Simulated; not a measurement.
Two G0W0 runs on GaSe (layers cut from the bulk crystal).

The cell holds 4 atoms: 2 Se and 2 Ga. Cell: a = 3.773 Å, b = 3.773 Å, c = 32.800 Å, α = 90.0°, β = 90.0°, γ = 120.0°. It derives from GaSe. Vacuum lies along c.

```xyz
4
Lattice="3.7727 0.0000 0.0000 -1.8864 3.2673 0.0000 0.0000 0.0000 32.8000" Properties=species:S:1:pos:R:3
Se    0.0000    0.0000   13.9972
Ga    0.0000    2.1782   15.1772
Ga    0.0000    2.1782   17.6228
Se    0.0000    0.0000   18.8028
```

The structure was relaxed with PBE-D3(BJ). The runs that relaxed it are not among those shown. PAW set soft_2, made with PBE.

The first (start PBE, 6×6×1 mesh, 107 empty bands, screening to 24 eV; 1 × NVIDIA H100 80GB HBM3 (shared by 6 runs) with 3 threads of AMD EPYC 7R13 (Zen 3), shared host) gave, on its mesh: starting gap 2.05 eV, G0W0 gap 3.38 eV, mean of 1 + 4πα/V (set by the cell height) 2.31, 20 s.

The second changes empty bands from 107 to 1206 and screening cutoff (eV) from 24.0 to 120.0. What does it give?

It gave: starting gap 2.05 eV, G0W0 gap 3.47 eV, mean of 1 + 4πα/V (set by the cell height) 2.27, 1.9 min. The G0W0 gap moves by +0.09 eV, +0.00 eV from the start and +0.09 eV from the correction.

Limits: not at the basis limit; coarse mesh for a sheet; no spin-orbit coupling.

[Paths, hosts, dates, memory and timing lines, banners, echoed tables and standing remarks are left out of the program output.]

[Logs are printed without paths, hosts, clocks, repeated set-up lines and the standing remarks that a program may print on its own settings, such as how far it seeks lower states.]

[Runs of the session that timed out or met a known fault of the program may be left out.]

[Cells called generated may have been cut or substituted from an entry of the Crystallography Open Database or the Materials Project.]

[Hosts, paths, dates, database ids (printed as entryN), source tags and the programs' standing remarks are cut or masked in the printed files.]
